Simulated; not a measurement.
## From HSE06 to G0W0: AlBO3 (R-3c)

Wanted: the gap of AlBO3 (R-3c) with a many-body correction, and the time that it takes.

Main program and level: unnamed code; HSE06, then G0W0 on it, plane waves, PAW.

## Step 1: Starting point

The structure is trigonal, space group R-3c (No. 167). The conventional cell has a = 4.464 Å, b = 4.464 Å, c = 13.745 Å, α = 90.00°, β = 90.00°, γ = 120.00°. Al has 6 O at 1.92 Å nearest. Nearest to B lie 3 O at 1.38 Å. Nearest to O lie 1 B at 1.38 Å and 2 Al at 1.92 Å. Farther neighbours and most contacts between anions are not listed.

The cell and positions come from the Crystallography Open Database and are kept as given unless a step says otherwise. The default PAW set here is soft_2. Its files were made with PBE.

## Step 2: HSE06 levels on the mesh and at listed points

HSE06 mixes in a quarter of exact exchange at short range.

This step: DFT, HSE06, plane waves, PAW.

The input, input.yaml:

```yaml
crystal:
  lattice:
    - [2.2319, 1.2885880658, 4.5816666667]
    - [-2.2319, 1.2885880658, 4.5816666667]
    - [0.0, -2.5771761316, 4.5816666667]
  atoms:
    - { symbol: Al, position: [0.0, 0.0, 0.0] }
    - { symbol: Al, position: [0.5, 0.5, 0.5] }
    - { symbol: B, position: [0.25, 0.25, 0.25] }
    - { symbol: B, position: [0.75, 0.75, 0.75] }
    - { symbol: O, position: [0.94098, 0.55902, 0.25] }
    - { symbol: O, position: [0.25, 0.94098, 0.55902] }
    - { symbol: O, position: [0.55902, 0.25, 0.94098] }
    - { symbol: O, position: [0.05902, 0.44098, 0.75] }
    - { symbol: O, position: [0.75, 0.05902, 0.44098] }
    - { symbol: O, position: [0.44098, 0.75, 0.05902] }
kpoints:
  mp_grid: { grid: [4, 4, 4] }
  band_path:
    path:
      - [0.0, 0.0, 0.0]
      - [0.5, 0.5, 0.5]
      - [0.7805994236, 0.2194005764, 0.5]
      - [0.5, -0.2194005764, 0.2194005764]
      - [0.5, 0.0, 0.0]
      - [0.3597002882, -0.3597002882, 0.0]
      - [0.6402997118, 0.0, 0.3597002882]
      - [0.5, 0.0, 0.5]
      - [0.25, 0.25, 0.25]
      - [0.15, 0.15, 0.15]
    npoints: 1
hamiltonian:
  xc: hse06
scf:
  occupations: { method: fixed }
  n_extra_bands: 7
output:
  forces: true
  stress: true
  eigenvalues: true
  write_density: true
  write_potential: true
  elf: true
  volumetric_format: npy
```

Launch:

```bash
$ dft run input.yaml --threads 3 --pin off --max-ram 64512MiB --backend cuda --events-out ev --progress --plain --runs-dir out --devices 1 --max-vram 24GiB  # rebuilt from the run's record
```

Numbers of over 12 decimals in the logs are rounded to 6 here.

Log:

```text
Warning: output.stress: scf.convergence.dr2_threshold = 1e-7 eV (the SCF's general default) is looser than the 1e-9 eV advised for a printed stress (1e-10 eV for each atom of the cell: 10). What an SCF threshold leaves in a stress goes as its square root, and in the free energy as the threshold itself, and one threshold admits the most on a small cell: [figures from the program's tests cut] Set scf.convergence.dr2_threshold to 1e-9 eV or tighter. The threshold is an SCF's pass mark: one that does not reach it within its budget of iterations ends unconverged, or closes short of it on a stop that the run arms, and scf.convergence.dr2_threshold's page says what that costs each kind of run
Warning: output.stress: scf.exx.energy_threshold = 1e-6 eV is looser than the 1e-7 eV advised for a stress under a hybrid functional (1e-8 eV for each atom of the cell: 10). Every SCF of the exchange loop can meet its threshold on dr2 while the loop round them stops early: no threshold on dr2 bounds what that leaves in the stress. Set scf.exx.energy_threshold to 1e-7 eV or tighter. The threshold is the loop's pass mark: a loop that does not reach it within its budget of cycles ends unconverged, and scf.exx.energy_threshold's page has the law
scf.n_extra_bands = 7 over 24 filled bands (N_el = 48.0): the run solves 31 bands
GPUs: using 1 of 1 available (devices: 1).
Engine: dft, x86_64-unknown-linux-gnu
Pseudopotentials: kind: paw
Pseudopotential: Al, paw, valence charge 3, recommended cutoff 420 eV (normal), Al.paw
Pseudopotential: B, paw, valence charge 3, recommended cutoff 420 eV (normal), B.paw
Pseudopotential: O, paw, valence charge 6, recommended cutoff 420 eV (normal), O.paw
Functional definition: HSE06
  parameter a = 0.25
  parameter omega = 0.11/bohr
  exchange = pbe_x - a*pbe_x_sr(omega) + a*exact_x_sr(omega)
  correlation = pbe_c
davidson cushion auto → on  (no smearing: the cushion is to keep the highest requested band from converging to the state above it; pin scf.eigensolver.cushion to override)
device memory: the entry about to start is reckoned to put 0.9 GiB on a device that reports 72.5 GiB free (of which the cap on the GPU budget leaves the run 24.0 GiB)
GPU FFT provider: cuFFT
GPU libraries: cuBLAS 13.8.1, cuFFT 12.4.0, cuSOLVER 12.3.2
Crystal: 10 atoms, lattice volume = 79.061 Å³
Basis set: ecut = 420 eV, 1539 PW (Γ), exchange–correlation on 72×72×72 points (8 copies of the dense FFT grid, shifted against one another)
Bands: 31, of which v1, the nominal top of the filled ones, is band 24 counted from 1 (23 counted from 0)
Symmetry: 12 space group operations
Space group: R-3c (ITA 167), of the structure as read, at distance tolerance 4.3e-5 Å
k-points: 13 of 64
Non-local potential: Al, projectors of the file, l = 0: 2, l = 1: 2, l = 2: 1
Non-local potential: B, projectors of the file, l = 0: 2, l = 1: 2, l = 2: 1
Non-local potential: O, projectors of the file, l = 0: 2, l = 1: 2, l = 2: 1
PAW form: soft (Blöchl's): semilocal exchange-correlation on the pseudo side does not see the compensation charge
PAW frozen core: Al, regenerated for the run's functional, and the local potential with it (the file was generated under x = pbe(κ = 0.804, μ = 0.219515), c = pbe(β = 0.066725))
PAW frozen core: B, regenerated for the run's functional, and the local potential with it (the file was generated under x = pbe(κ = 0.804, μ = 0.219515), c = pbe(β = 0.066725))
PAW frozen core: O, regenerated for the run's functional, and the local potential with it (the file was generated under x = pbe(κ = 0.804, μ = 0.219515), c = pbe(β = 0.066725))
PAW one-centre angular grid: Al, 110 points (default); XC on 64 Gauss nodes
PAW one-centre angular grid: B, 110 points (default); XC on 64 Gauss nodes
PAW one-centre angular grid: O, 110 points (default); XC on 96 Gauss nodes
Initial density: superposition of atomic densities (neutral atoms: chi_scale 0, normalization atom), corrected by the library's trained network
Initial wavefunctions: pseudopotential atomic-orbital guess
GPU buffer pool allocated for 46656 grid points (all kernels)
GPU transforms: local potential and band sums: pruned to the plane-wave sphere, on 36×36×36
Functional: x = pbe(κ = 0.804, μ = 0.219515), c = pbe(β = 0.066725), warm-up for x = pbe(κ = 0.804, μ = 0.219515) + 0.25 (exact − pbe) at short range (hse, ω = 0.207870 Å⁻¹), c = pbe(β = 0.066725); HSE06 as pw.x's `hse` composes it (authors' and Libxc's form: `xc: wpbeh`)
SCF iter   1: F=—  HF=-4803.403265 eV  |F-HF|=—  |Δ(HF+E_count)|=         —  Δρ=1.53e-3  dr2=5.50e-4  ethr=1.77e-3  ⟨swp⟩=2.0  Hψ=2963  notcnv=0
preconditioner: auto → none  [insulator: Δε(μ)=5.948 eV  Ē_g=16.908 eV  n_scr=20 (ndim 8)  ℏωp=28.9 eV  f_vac=0.000]
SCF iter   2: F=-4803.405718 eV  HF=-4803.405168 eV  |F-HF|=5.51e-4  |Δ(HF+E_count)|=   1.90e-3  Δρ=8.31e-4  dr2=1.44e-4  ethr=1.15e-6  ⟨swp⟩=5.6  Hψ=1527  notcnv=0
SCF 1 stopped early in 2 iterations: F = -4803.405718 eV  dr2 = 1.44e-4
  greatest PAW one-centre occupation: 0.861 electrons in one spin orbital (limit 2), on the O atom at site 9 (counted from 0), in its partial waves of l = 0
device memory: the entry about to start is reckoned to put 1.4 GiB (of the 1.5 GiB reckoned in all, the device holds 0.1 GiB already) on a device that reports 72.4 GiB free (of which the cap on the GPU budget leaves the run 24.0 GiB)
GPU FFT provider: cuFFT
GPU libraries: cuBLAS 13.8.1, cuFFT 12.4.0, cuSOLVER 12.3.2
Initial density: handed on by an earlier stage of this run
Initial wavefunctions: those handed on with the density
GPU buffer pool allocated for 46656 grid points (all kernels)
GPU transforms: local potential and band sums: pruned to the plane-wave sphere, on 36×36×36
Functional: x = pbe(κ = 0.804, μ = 0.219515) + 0.25 (exact − pbe) at short range (hse, ω = 0.207870 Å⁻¹), c = pbe(β = 0.066725); HSE06 as pw.x's `hse` composes it (authors' and Libxc's form: `xc: wpbeh`)
Exchange kernel: α = 0.2500, screened, ω = 0.2079 Å⁻¹, Wigner–Seitz truncation, v(0) = 1041.6592 eV·Å³, q-mesh 4×4×4, nearest image of the exchange supercell L = 17.86 Å, pair-density grid 24×24×24, without the augmentation charges, whose exchange is taken in its separable form by FFT convolution over the k-point mesh (sized by the pseudopotential files, 25×25×36 at the most), smooth part of the exact exchange by density-matrix convolution in up to 1.69 GiB of GPU memory as planned if the GPU has room (build and FFT work areas not counted)
Frozen-core exchange: fock
SCF iter   1: F=—  HF=-4804.071441 eV  |F-HF|=—  |Δ(HF+E_count)|=         —  Δρ=8.84e-3  dr2=3.98e-2  ethr=3.00e-6  ⟨swp⟩=7.8  Hψ=2189  notcnv=0
preconditioner: auto → none  [insulator: Δε(μ)=7.973 eV  Ē_g=19.530 eV  n_scr=20 (ndim 8)  ℏωp=28.9 eV  f_vac=0.000]
SCF iter   2: F=—  HF=-4804.057741 eV  |F-HF|=—  |Δ(HF+E_count)|=   1.37e-2  Δρ=4.45e-3  dr2=6.50e-3  ethr=3.00e-6  ⟨swp⟩=4.1  Hψ=1485  notcnv=0
SCF iter   3: F=—  HF=-4804.072719 eV  |F-HF|=—  |Δ(HF+E_count)|=   1.50e-2  Δρ=1.91e-3  dr2=2.64e-3  ethr=3.00e-6  ⟨swp⟩=4.0  Hψ=1283  notcnv=0
iter 4 solved again at ethr=5.41e-8 eV; its pass at ethr=3.00e-6 eV (dr2=2.60e-5 eV) is discarded
SCF iter   4: F=—  HF=-4804.071889 eV  |F-HF|=—  |Δ(HF+E_count)|=   8.30e-4  Δρ=2.65e-4  dr2=5.14e-5  ethr=5.41e-8  ⟨swp⟩=3.1  Hψ=2212  notcnv=0
SCF iter   5: F=—  HF=-4804.072080 eV  |F-HF|=—  |Δ(HF+E_count)|=   1.91e-4  Δρ=2.30e-4  dr2=3.38e-5  ethr=5.41e-8  ⟨swp⟩=4.6  Hψ=1353  notcnv=0
SCF iter   6: F=-4804.072071 eV  HF=-4804.072071 eV  |F-HF|=5.78e-8  |Δ(HF+E_count)|=   8.63e-6  Δρ=3.27e-5  dr2=1.56e-6  ethr=5.41e-8  ⟨swp⟩=3.0  Hψ=1129  notcnv=0
SCF 2 stopped early in 6 iterations: F = -4804.072071 eV  dr2 = 1.56e-6
  Residual-converged pass: ⟨swp⟩=3.6  Hψ=1133  notcnv=0  max |occ|·‖R‖ = 6.4e-6 eV (tolerance 6.7e-6 eV)  dr2=1.58e-6  dr2_onsite=9.42e-8  max |Δocc| = 0.0e0
  greatest PAW one-centre occupation: 0.865 electrons in one spin orbital (limit 2), on the O atom at site 7 (counted from 0), in its partial waves of l = 0
hybrid outer 1: dexx = +1.824e-2 eV, tail = 2.70e-5 eV
GPU FFT provider: cuFFT
GPU libraries: cuBLAS 13.8.1, cuFFT 12.4.0, cuSOLVER 12.3.2
GPU buffer pool allocated for 46656 grid points (all kernels)
GPU transforms: local potential and band sums: pruned to the plane-wave sphere, on 36×36×36
Exchange kernel: α = 0.2500, screened, ω = 0.2079 Å⁻¹, Wigner–Seitz truncation, v(0) = 1041.6592 eV·Å³, q-mesh 4×4×4, nearest image of the exchange supercell L = 17.86 Å, pair-density grid 24×24×24, without the augmentation charges, whose exchange is taken in its separable form by FFT convolution over the k-point mesh (sized by the pseudopotential files, 25×25×36 at the most), smooth part of the exact exchange by density-matrix convolution in up to 1.69 GiB of GPU memory as planned if the GPU has room (build and FFT work areas not counted)
Frozen-core exchange: fock
SCF iter   1: F=—  HF=-4804.072282 eV  |F-HF|=—  |Δ(HF+E_count)|=         —  Δρ=4.26e-5  dr2=6.89e-7  ethr=2.81e-7  ⟨swp⟩=3.1  Hψ=948  notcnv=0
preconditioner: auto → none  [insulator: Δε(μ)=7.930 eV  Ē_g=19.515 eV  n_scr=20 (ndim 8)  ℏωp=28.9 eV  f_vac=0.000]
SCF iter   2: F=—  HF=-4804.072283 eV  |F-HF|=—  |Δ(HF+E_count)|=   6.21e-7  Δρ=2.97e-5  dr2=4.53e-7  ethr=1.33e-9  ⟨swp⟩=5.2  Hψ=1582  notcnv=0
SCF iter   3: F=—  HF=-4804.072283 eV  |F-HF|=—  |Δ(HF+E_count)|=   1.37e-7  Δρ=7.36e-6  dr2=2.10e-8  ethr=9.05e-10  ⟨swp⟩=3.0  Hψ=1144  notcnv=0
SCF iter   4: F=-4804.072283 eV  HF=-4804.072283 eV  |F-HF|=3.35e-10  |Δ(HF+E_count)|=   3.57e-8  Δρ=1.75e-6  dr2=1.06e-9  ethr=4.05e-11  ⟨swp⟩=5.3  Hψ=1337  notcnv=0  defer=3
SCF 3 converged in 4 iterations: F = -4804.072283 eV  dr2 = 1.06e-9
  Residual-converged pass: ⟨swp⟩=3.0  Hψ=872  notcnv=0  max |occ|·‖R‖ = 9.5e-7 eV (tolerance 9.9e-7 eV)  dr2=1.06e-9  dr2_onsite=6.87e-11  max |Δocc| = 0.0e0
hybrid outer 2: dexx = +3.290e-7 eV, tail = 8.00e-9 eV, Δε = 1.29e-3 eV (about 2.57e-5 eV left of the loop's levels), ΔF = 3.25e-3 eV/Å (tail 2.68e-4)
device memory: the entry about to start is reckoned to put 0.6 GiB on a device that reports 77.4 GiB free (of which the cap on the GPU budget leaves the run 24.0 GiB)
NSCF: frozen V_eff on 10 k-points
hybrid SCF converged: 2 outer / 10 inner (+2 warm-up), last move |dexx| = 3.29e-7 eV, tail = 8.00e-9 eV
Stability not checked: this state was not tested for a lower state beside it, because the functional holds exact exchange (a hybrid, or Hartree-Fock), whose exchange loop this test does not read (fock_operator; see scf.lower_state_search)
Free energy (F): -4804.072283 eV
Frozen-core exchange: fock
Harris-Foulkes:  -4804.072283 eV  (|F-HF|=3.35e-10)
Internal energy: -4804.072283 eV  (E = F + TS)
E sigma→0 (E₀):  -4804.072283 eV
Fermi energy:    5.998465 eV
--- Per-component energies (eV) ---
  E_band       = -85.705714
  E_kinetic    = 1228.747559
  E_local      = -2072.377618  (includes V_loc(G=0)·N_el)
  E_nonlocal   = 323.035530
  E_hartree    = 733.033702
  E_xc         = -476.329282
  E_vxc        = -563.875721  (∫ρ·V_xc dr)
  E_exx        = -138.554352  (= α·E_x^exact, valence–valence)
  E_paw        = -2023.251476  (= ΣΔE_a)
  E_vpaw       = -190.208681  (= ΣTr[D̂ρ^β])
  E_aug_tail   = 0.015225  (compensation charges beyond the density's cutoff)
  E_ewald      = -2378.116803
  E_core_change = -0.274768  (= ΣΔE_core)
  E_smearing   = -0.000000  (= −TS)
  E_closure    = 0.000001  (closes the sum)
  Σ components = -4804.072283   (vs F -4804.072283, Δ=0.00e0)
--- Forces (eV/Å), atoms counted from 1 ---
  atom   1  Al     0.00000000     0.00000000     0.00000000
  atom   2  Al     0.00000000     0.00000000     0.00000000
  atom   3  B      0.00000000     0.00000000    -0.00000000
  atom   4  B     -0.00000000    -0.00000000     0.00000000
  atom   5  O      0.24618800    -0.00000000     0.00000000
  atom   6  O     -0.12309400     0.21320506    -0.00000000
  atom   7  O     -0.12309400    -0.21320506    -0.00000000
  atom   8  O     -0.24618800    -0.00000000    -0.00000000
  atom   9  O      0.12309400    -0.21320506     0.00000000
  atom  10  O      0.12309400     0.21320506     0.00000000
  max |Σ_I F_I| component: 5.55e-17 eV/Å
--- Stress (GPa, compression-positive) ---
       -2.062152      -0.000000      -0.000000
       -0.000000      -2.062152      -0.000000
       -0.000000       0.000000       0.359142
  P = ⅓ Tr σ = -1.2551 GPa (-12.551 kbar)
--- Band table (eV; the first three rows and the last of 13) ---
  k-point 0: bands = [... 20 lower, 4.8717, 5.1203, 5.9985, 5.9985, 14.1672, 14.4827, 16.8094, 19.1483, ... 3 higher]
  k-point 1: bands = [... 20 lower, 4.6602, 5.1851, 5.4247, 5.8567, 14.4125, 15.6604, 15.9562, 18.6204, ... 3 higher]
  k-point 2: bands = [... 20 lower, 4.5403, 4.5403, 5.6790, 5.6790, 14.9604, 14.9604, 17.7366, 17.7366, ... 3 higher]
  k-point 12: bands = [... 20 lower, 5.3283, 5.3283, 5.3283, 5.3283, 14.5444, 14.5444, 17.3900, 17.3900, ... 3 higher]
```

Elapsed: 23 s, on 1 × NVIDIA H100 80GB HBM3 (shared by 3 runs) with 3 threads of AMD EPYC 7R13 (Zen 3), shared host; peak memory 1.9 GiB.

In the SCF lines HF is the Harris–Foulkes energy and dr2 the Hartree energy of the density residual, in eV; the loop may stop once dr2 is under the threshold and the program's other checks hold. Hψ counts applications of the Hamiltonian.

This step gave:

* gap: 7.930 eV
* valence top at: Γ
* conduction bottom at: k = (0.250, 0.250, 0.250)
* least direct gap: 8.046 eV
* exact-exchange fraction: 0.25

Over mesh and listed points the gap is 7.930 eV, from k = Γ to k = (0.250, 0.250, 0.250). The least direct gap found is 8.046 eV, at k = (0.150, 0.150, 0.150). The program's warnings for this run: stress exchange threshold loose; stress scf threshold loose.

Valence density in the ac plane of the conventional cell at fractional y = 0.000, with atoms of Al and B and O within 0.2 Å of it. It is the smooth field of the valence electrons, not physical close to the nuclei.

Ten even steps from '_' (0.1 e/Å³) to '@' (6.2 e/Å³), each cell a mean:
```
________________......______
______________::##@@**::____
______________..++##==..____
____________________________
______......________________
__..::**@@##::______________
__..::++##++..______________
____________________________
________________......______
______________::##@@**..____
______________..++##==..____
____________________________
______......________________
____..--%%@@==..____________
______::****--______________
____________________________
__________________....______
______________..==@@%%==::__
________________--##**--..__
____________________________
________....________________
______--%%@@==..____________
______--****--______________
____________________________
```
Columns run along a (4.5 Å), rows up along c (13.7 Å), edges of the conventional cell, whose origin can differ from the input's. Atoms in or near the plane, at fractional coordinates: Al at (0.00, 0.00), Al at (0.00, 0.50), B at (0.00, 0.25), B at (0.00, 0.75), O at (0.69, 0.25), O at (0.67, 0.58), O at (0.64, 0.92), O at (0.31, 0.75), O at (0.33, 0.42), O at (0.36, 0.08).

Electrostatic potential energy in the ac plane of the conventional cell at fractional y = 0.000, with atoms of Al and B and O within 0.2 Å of it. With pseudopotentials it is smooth inside the atoms' cores, unlike the true potential.

Ten even steps from '_' (-40 eV) to '@' (13 eV), each cell a mean:
```
##****%%@@@@@@@@%%##%%##**##
####%%@@@@@@@@**..__::##%%##
@@@@@@@@@@@@@@##--::==%%@@@@
@@@@@@@@@@@@@@@@@@@@@@@@@@@@
**%%@@%%##%%@@@@@@@@@@@@%%##
__..++..__..**@@@@@@@@%%==__
..--**--..--##@@@@@@@@%%++..
%%%%@@@@@@@@@@@@@@@@@@@@@@%%
@@@@@@@@@@@@@@@@%%##%%@@@@@@
@@@@@@@@@@@@@@**..__::##@@@@
**##%%@@@@@@@@##--::--####**
%%****%%@@@@@@@@@@@@%%##**##
##****%%##%%@@@@@@@@@@##**##
##%%%%==..__--%%@@@@@@@@%%##
@@@@@@**::::++%%@@@@@@@@@@@@
@@@@@@@@@@@@@@@@@@@@@@@@@@@@
**%%@@@@@@@@@@@@%%##%%@@%%##
__..##@@@@@@@@%%--____--==__
..--##@@@@@@@@@@++::::++++..
%%%%@@@@@@@@@@@@@@@@@@@@@@%%
@@@@@@@@%%##%%@@@@@@@@@@@@@@
@@@@@@==..__--%%@@@@@@@@@@@@
**##%%++::::++@@@@@@@@%%##**
%%****%%@@@@@@@@@@@@@@##**##
```
Columns run along a (4.5 Å; values clipped at the 3rd and 97th percentile), rows up along c (13.7 Å), edges of the conventional cell, whose origin can differ from the input's. Atoms in or near the plane, at fractional coordinates: Al at (0.00, 0.00), Al at (0.00, 0.50), B at (0.00, 0.25), B at (0.00, 0.75), O at (0.69, 0.25), O at (0.67, 0.58), O at (0.64, 0.92), O at (0.31, 0.75), O at (0.33, 0.42), O at (0.36, 0.08).

(Part 1 of 2 ends here.)

[Paths, hosts, dates, memory and timing lines, banners, echoed tables and standing remarks are left out of the program output.]

[Logs are printed without paths, hosts, clocks, repeated set-up lines and the standing remarks that a program may print on its own settings, such as how far it seeks lower states.]

[Runs of the session that timed out or met a known fault of the program may be left out.]

[Cells called generated may have been cut or substituted from an entry of the Crystallography Open Database or the Materials Project.]

[Hosts, paths, dates, database ids (printed as entryN), source tags and the programs' standing remarks are cut or masked in the printed files.]

[Where an RPA ε∞ is given, it is that of the G0W0 mesh and is not shown converged in it. Names of k-points follow the symmetry that the program found, which can be lower than the space group named. Band edges on a path are those of the sampled points; other points can move an edge, and change direct to indirect where valleys lie close.]

[Hybrid gaps are those of their k-mesh and are not shown converged in it.]
